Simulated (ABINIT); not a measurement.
# Be2C (Fm-3m): G0W0 in ABINIT against the exchange cutoff

How does the gap of Be2C (Fm-3m) converge in the exchange cutoff?

Calculated with ABINIT 10.8.3; PBE and many-body steps on it, plane waves.

The database entry behind the starting cell differs from later determinations by our own check (0.1 to 0.3 % short, probably kX units), so it need not match the best structure at ambient conditions.

## 1. The starting structure

The structure is cubic, space group Fm-3m (No. 225). Conventional cell: a = 4.330 Å, b = 4.330 Å, c = 4.330 Å, α = 90.00°, β = 90.00°, γ = 90.00°. Nearest to Be lie 4 C at 1.87 Å. Nearest to C lie 8 Be at 1.87 Å. Farther neighbours are not listed.

The cell and positions come from the Crystallography Open Database and are kept as given unless a step says otherwise.

## 2. Screening, 4×4×4 mesh, 21 bands, screening to 130.6 eV

This step: ABINIT 10.8.3; RPA screening on PBE, plane waves, norm-conserving pseudopotentials.

The RPA dielectric matrix is built and inverted for each q.

Input file run.abi:

```
acell 3*1.0 Angstrom
rprim 
  -0.000000000000 2.165000000000 2.165000000000
  2.165000000000 0.000000000000 2.165000000000
  2.165000000000 2.165000000000 -0.000000000000
ntypat 2
znucl 4 6
natom 3
typat 1 1 2
xred 
  0.250000000000 0.250000000000 0.250000000000
  0.750000000000 0.750000000000 0.750000000000
  0.000000000000 0.000000000000 0.000000000000
pp_dirpath "pseudos"
pseudos "Be.upf, C.upf"
ecut 38
ngkpt 4 4 4
nshiftk 1
shiftk 0 0 0
kptopt 1
chksymbreak 0
istwfk *1
occopt 1
irdwfk 1
optdriver 3
nband 21
ecuteps 4.8
inclvkb 2
awtr 1
symchi 1
indata_prefix "in"
outdata_prefix "out"
tmpdata_prefix "tmp"
```

On the command line:

```sh
OMP_NUM_THREADS=1 mpirun -n 4 abinit run.abi > log
```

The program printed:

```text
.Version 10.8.3 of ABINIT. v10.8.2 released Aug 2026.

 Symmetries : space group Fm -3 m (#225); Bravais cF (face-center cubic)
[... echo of the input left out ...]
== DATASET  1 ==================================================================
-   mpi_nproc: 4, omp_nthreads: 1 (-1 if OMP is not activated)

--- !DatasetInfo
iteration_state: {dtset: 1, }
dimensions: {natom: 3, nkpt: 8, mband: 21, nsppol: 1, nspinor: 1, nspden: 1, mpw: 1540, }
cutoff_energies: {ecut:  38.0, pawecutdg:  -1.0, }
electrons: {nelect:   1.20000000E+01, charge:   0.00000000E+00, occopt:   1.00000000E+00, tsmear:   1.00000000E-02, }

 SCREENING: Calculation of the susceptibility and dielectric matrices

 Based on a program developped by R.W. Godby, V. Olevano, G. Onida, and L. Reining.
 Incorporated in ABINIT by V. Olevano, G.-M. Rignanese, and M. Torrent.
.Using double precision arithmetic ; gwpc =  8

[... cell and pseudopotentials left out ...]
--------------------------------------------------------------------------------

 ==== K-mesh for the wavefunctions ====
 Number of points in the irreducible wedge :     8
[... list of points left out ...]
 Together with 48 symmetry operations and time-reversal symmetry
 yields    64 points in the full Brillouin Zone.

 ==== Q-mesh for the screening function ====
 Number of points in the irreducible wedge :     8
[... list of points left out ...]
 Together with 48 symmetry operations and time-reversal symmetry
 yields    64 points in the full Brillouin Zone.

 setmesh: FFT mesh size selected  =    24x   24x   24
          total number of points  =        13824

 vcoul_init : cutoff-mode = AUXILIARY_FUNCTION
 q-points for optical limit:   1
     1)      0.000010    0.000020    0.000030

- screening: taking advantage of time-reversal symmetry
- Maximum band index for partially occupied states nbvw = 6
- Remaining bands to be divided among processors   nbcw = 15
- Number of bands treated by each node ~3

 Number of electrons calculated from density =   12.0000; Expected =   12.0000
 average of density, n =  0.087616
 r_s =    1.3967
 omega_plasma =   28.5526 [eV]

 calculating chi0 at frequencies [eV] :
  1    0.000000E+00    0.000000E+00
  2    0.000000E+00    2.855263E+01

--------------------------------------------------------------------------------
  q-point number  1        q = ( 0.000000, 0.000000, 0.000000) [r.l.u.]
--------------------------------------------------------------------------------
[... chi0 elements left out ...]
 For q-point:  0.000010 0.000020 0.000030
  dielectric constant =   8.2358
  dielectric constant without local fields =   9.0061

  Average fulfillment of the sum rule on Im[epsilon] for q-point    1 :     33.25  [%]
[... wings left out ...]
  q-point number  2        q = ( 0.250000, 0.000000, 0.000000) [r.l.u.]
--------------------------------------------------------------------------------
[... chi0 elements left out ...]
  Average fulfillment of the sum rule on Im[epsilon] for q-point    2 :     61.78  [%]

 [... 6 further q-points ...]
```

The job ended after 2.3 s (4 MPI ranks of Arm Neoverse V2, shared host; peak memory 0.09 GiB).

This step gave:

| Quantity | Value |
| --- | --- |
| ε∞ with local fields, on this mesh, along the program's q direction | 8.236 |
| the same without local fields | 9.006 |
| plasma frequency | 28.55 eV |
| plane waves in the screening matrix | 65 |

Local fields lower ε∞ by 9 %. On a Γ-centred mesh this coarse the value itself is usually too large, while a short band sum pulls it down.

## 3. 3.8 Ha

This step: G0W0 on PBE, plane waves, norm-conserving pseudopotentials.

Edit run.abi of step 2 so:

```diff
@@ -24,8 +24,17 @@
 irdwfk 1
-optdriver 3
+optdriver 4
 nband 21
+gwcalctyp 0
+ecutsigx 3.8
+symsigma 1
+nkptgw 2
+kptgw 
+  0.0000000000 0.0000000000 0.0000000000
+  0.5000000000 0.5000000000 0.0000000000
+bdgw 
+  4 9
+  5 8
 ecuteps 4.8
-inclvkb 2
-awtr 1
-symchi 1
+irdscr 1
+ppmodel 1
 indata_prefix "in"
```

The program printed:

```text
.Version 10.8.3 of ABINIT. v10.8.2 released Aug 2026.

 Symmetries : space group Fm -3 m (#225); Bravais cF (face-center cubic)
[... echo of the input left out ...]
== DATASET  1 ==================================================================
-   mpi_nproc: 4, omp_nthreads: 1 (-1 if OMP is not activated)

--- !DatasetInfo
iteration_state: {dtset: 1, }
dimensions: {natom: 3, nkpt: 8, mband: 21, nsppol: 1, nspinor: 1, nspden: 1, mpw: 1540, }
cutoff_energies: {ecut:  38.0, pawecutdg:  -1.0, }
electrons: {nelect:   1.20000000E+01, charge:   0.00000000E+00, occopt:   1.00000000E+00, tsmear:   1.00000000E-02, }

 SIGMA: Calculation of the GW corrections

 Based on a program developped by R.W. Godby, V. Olevano, G. Onida, and L. Reining.
 Incorporated in ABINIT by V. Olevano, G.-M. Rignanese, and M. Torrent.
.Using double precision arithmetic ; gwpc =  8

[... cell and pseudopotentials left out ...]
--------------------------------------------------------------------------------

 ==== K-mesh for the wavefunctions ====
 Number of points in the irreducible wedge :     8
[... list of points left out ...]
 Together with 48 symmetry operations and time-reversal symmetry
 yields    64 points in the full Brillouin Zone.

 ==== Q-mesh for screening function ====
 Number of points in the irreducible wedge :     8
[... list of points left out ...]
 Together with 48 symmetry operations and time-reversal symmetry
 yields    64 points in the full Brillouin Zone.

 vcoul_init : cutoff-mode = AUXILIARY_FUNCTION
 q-points for optical limit:   1
     1)      0.000010    0.000020    0.000030
 setmesh: FFT mesh size selected  =    24x   24x   24
          total number of points  =        13824

 Number of electrons calculated from density =   12.0000; Expected =   12.0000
 average of density, n =  0.087616
 r_s =    1.3967
 omega_plasma =   28.5526 [eV]

 === KS Band Gaps ===
  >>>> For spin  1
   Minimum direct gap =   4.1717 [eV], located at k-point      :   0.0000  0.0000  0.0000
   Fundamental gap    =   1.1744 [eV], Top of valence bands at :   0.0000  0.0000  0.0000
                                       Bottom of conduction at :   0.5000  0.5000  0.0000
 SIGMA fundamental parameters:
 PLASMON POLE MODEL  1
 number of plane-waves for SigmaX                   59
 number of plane-waves for SigmaC and W             59
 number of plane-waves for wavefunctions          1471
 number of bands                                    21
 number of independent spin polarizations            1
 number of spinorial components                      1
 number of k-points in IBZ                           8
 number of q-points in IBZ                           8
 number of symmetry operations                      48
 number of k-points in BZ                           64
 number of q-points in BZ                           64
 number of frequencies for dSigma/dE                 9
 frequency step for dSigma/dE [eV]                0.25
 number of omega for Sigma on real axis              0
 max omega for Sigma on real axis  [eV]           0.00
 zcut for avoiding poles [eV]                     0.10

 EPSILON^-1 parameters (SCR file):
 dimension of the eps^-1 matrix on file             65
 dimension of the eps^-1 matrix used                59
 number of plane-waves for wavefunctions          1471
 number of bands                                    21
 number of q-points in IBZ                           8
 number of frequencies                               2
 number of real frequencies                          1
 number of imag frequencies                          1

 matrix elements of self-energy operator (all in [eV])

 Perturbative Calculation

--- !SelfEnergy_ee
iteration_state: {dtset: 1, }
kpoint     : [   0.000,    0.000,    0.000, ]
spin       : 1
KS_gap     :    4.172
QP_gap     :    5.109
Delta_QP_KS:    0.937
data: !SigmaeeData |
     Band     E0 <VxcDFT>   SigX SigC(E0)      Z dSigC/dE  Sig(E)    E-E0       E
        4   8.015 -15.028 -16.798   2.563   0.809  -0.237 -14.386   0.642   8.657
        5   8.015 -15.028 -16.798   2.563   0.809  -0.237 -14.386   0.642   8.657
        6   8.015 -15.028 -16.798   2.563   0.809  -0.237 -14.386   0.642   8.657
        7  12.187 -11.931  -6.321  -3.707   0.830  -0.205 -10.352   1.579  13.766
        8  12.187 -11.931  -6.321  -3.707   0.830  -0.205 -10.352   1.579  13.766
        9  12.187 -11.931  -6.321  -3.707   0.830  -0.205 -10.352   1.579  13.766

--- !SelfEnergy_ee
iteration_state: {dtset: 1, }
kpoint     : [   0.500,    0.500,    0.000, ]
spin       : 1
KS_gap     :    5.895
QP_gap     :    6.738
Delta_QP_KS:    0.843
data: !SigmaeeData |
     Band     E0 <VxcDFT>   SigX SigC(E0)      Z dSigC/dE  Sig(E)    E-E0       E
        5   3.294 -13.356 -16.946   3.618   0.793  -0.261 -13.334   0.022   3.316
        6   3.294 -13.356 -16.946   3.618   0.793  -0.261 -13.334   0.022   3.316
        7   9.189 -11.110  -6.592  -3.476   0.830  -0.205 -10.245   0.865  10.055
        8  13.803 -12.523  -6.010  -4.137   0.824  -0.214 -10.566   1.957  15.760

== END DATASET(S) ==============================================================
================================================================================

 -outvars: echo values of variables after computation  --------
           etotal      0.0000000000E+00
            nband          21
             nkpt           8
          spgroup         225
 [... the other variables as echoed above ...]

 Calculation completed.
```

Elapsed: 1.7 s, on 4 MPI ranks; peak memory 0.09 GiB.

This step gave:

| Item | Value |
| --- | --- |
| G0W0 gap on the points computed | 1.398 eV |
| starting gap on the mesh | 1.174 eV |
| k of the valence top | 0, 0, 0 |
| k of the conduction bottom | 0.5, 0.5, 0 |
| Z at the valence top | 0.809 |
| Z at the conduction bottom | 0.83 |
| least direct G0W0 gap on the computed points | 5.109 eV |

## 4. 7.6 Ha

Edit run.abi of step 3 so:

```diff
@@ -27,3 +27,3 @@
 gwcalctyp 0
-ecutsigx 3.8
+ecutsigx 7.6
 symsigma 1
```

The program printed:

```text
.Version 10.8.3 of ABINIT. v10.8.2 released Aug 2026.

 Symmetries : space group Fm -3 m (#225); Bravais cF (face-center cubic)
[... echo of the input left out ...]
== DATASET  1 ==================================================================
-   mpi_nproc: 4, omp_nthreads: 1 (-1 if OMP is not activated)

--- !DatasetInfo
iteration_state: {dtset: 1, }
dimensions: {natom: 3, nkpt: 8, mband: 21, nsppol: 1, nspinor: 1, nspden: 1, mpw: 1540, }
cutoff_energies: {ecut:  38.0, pawecutdg:  -1.0, }
electrons: {nelect:   1.20000000E+01, charge:   0.00000000E+00, occopt:   1.00000000E+00, tsmear:   1.00000000E-02, }

 SIGMA: Calculation of the GW corrections

 Based on a program developped by R.W. Godby, V. Olevano, G. Onida, and L. Reining.
 Incorporated in ABINIT by V. Olevano, G.-M. Rignanese, and M. Torrent.
.Using double precision arithmetic ; gwpc =  8

[... cell and pseudopotentials left out ...]
--------------------------------------------------------------------------------

 ==== K-mesh for the wavefunctions ====
 Number of points in the irreducible wedge :     8
[... list of points left out ...]
 Together with 48 symmetry operations and time-reversal symmetry
 yields    64 points in the full Brillouin Zone.

 ==== Q-mesh for screening function ====
 Number of points in the irreducible wedge :     8
[... list of points left out ...]
 Together with 48 symmetry operations and time-reversal symmetry
 yields    64 points in the full Brillouin Zone.

 vcoul_init : cutoff-mode = AUXILIARY_FUNCTION
 q-points for optical limit:   1
     1)      0.000010    0.000020    0.000030
 setmesh: FFT mesh size selected  =    24x   24x   24
          total number of points  =        13824

 Number of electrons calculated from density =   12.0000; Expected =   12.0000
[...]
number of omega for Sigma on real axis              0
 max omega for Sigma on real axis  [eV]           0.00
 zcut for avoiding poles [eV]                     0.10

 EPSILON^-1 parameters (SCR file):
 dimension of the eps^-1 matrix on file             65
 dimension of the eps^-1 matrix used                65
 number of plane-waves for wavefunctions          1471
 number of bands                                    21
 number of q-points in IBZ                           8
 number of frequencies                               2
 number of real frequencies                          1
 number of imag frequencies                          1

 matrix elements of self-energy operator (all in [eV])

 Perturbative Calculation

--- !SelfEnergy_ee
iteration_state: {dtset: 1, }
kpoint     : [   0.000,    0.000,    0.000, ]
spin       : 1
KS_gap     :    4.172
QP_gap     :    5.176
Delta_QP_KS:    1.005
data: !SigmaeeData |
     Band     E0 <VxcDFT>   SigX SigC(E0)      Z dSigC/dE  Sig(E)    E-E0       E
        4   8.015 -15.028 -17.066   2.559   0.808  -0.237 -14.607   0.422   8.437
        5   8.015 -15.028 -17.066   2.559   0.808  -0.237 -14.607   0.422   8.437
        6   8.015 -15.028 -17.066   2.559   0.808  -0.237 -14.607   0.422   8.437
[...]
--- !SelfEnergy_ee
iteration_state: {dtset: 1, }
kpoint     : [   0.500,    0.500,    0.000, ]
spin       : 1
KS_gap     :    5.895
QP_gap     :    6.806
Delta_QP_KS:    0.910
data: !SigmaeeData |
     Band     E0 <VxcDFT>   SigX SigC(E0)      Z dSigC/dE  Sig(E)    E-E0       E
[...]
7   9.189 -11.110  -6.679  -3.476   0.830  -0.205 -10.318   0.792   9.981
        8  13.803 -12.523  -6.334  -4.137   0.824  -0.214 -10.833   1.690  15.492

== END DATASET(S) ==============================================================
================================================================================

 -outvars: echo values of variables after computation  --------
           etotal      0.0000000000E+00
            nband          21
             nkpt           8
          spgroup         225
 [... the other variables as echoed above ...]

 Calculation completed.
```

The job ended after 1.8 s (4 MPI ranks; peak memory 0.09 GiB).

Numbers from this step:

```yaml
g0w0_gap_on_the_points_computed: 1.544 eV
starting_gap_on_the_mesh: 1.174 eV
k_of_the_valence_top: 0, 0, 0
k_of_the_conduction_bottom: 0.5, 0.5, 0
z_at_the_valence_top: 0.808
z_at_the_conduction_bottom: 0.83
least_direct_g0w0_gap_on_the_computed_points: 5.176 eV
```

(Part 1 of 2 ends here.)

[Paths, hosts, dates, memory and timing lines, banners, echoed tables and standing remarks are left out of the program output.]

[Logs are printed without paths, hosts, clocks, repeated set-up lines and the standing remarks that a program may print on its own settings, such as how far it seeks lower states.]

[Runs of the session that timed out or met a known fault of the program may be left out.]

[Hosts, paths, dates, database ids (printed as entryN), source tags and the programs' standing remarks are cut or masked in the printed files.]

[G0W0 gaps are taken among the corrected bands and points alone; a level outside them can change the order at an edge.]

[Where the unnamed code stands beside ABINIT at settings called matched, ABINIT's density can come from a denser mesh and the files from another edition; pairs whose starting gaps differed by over 0.03 eV were left out, so agreement reads better than it is.]
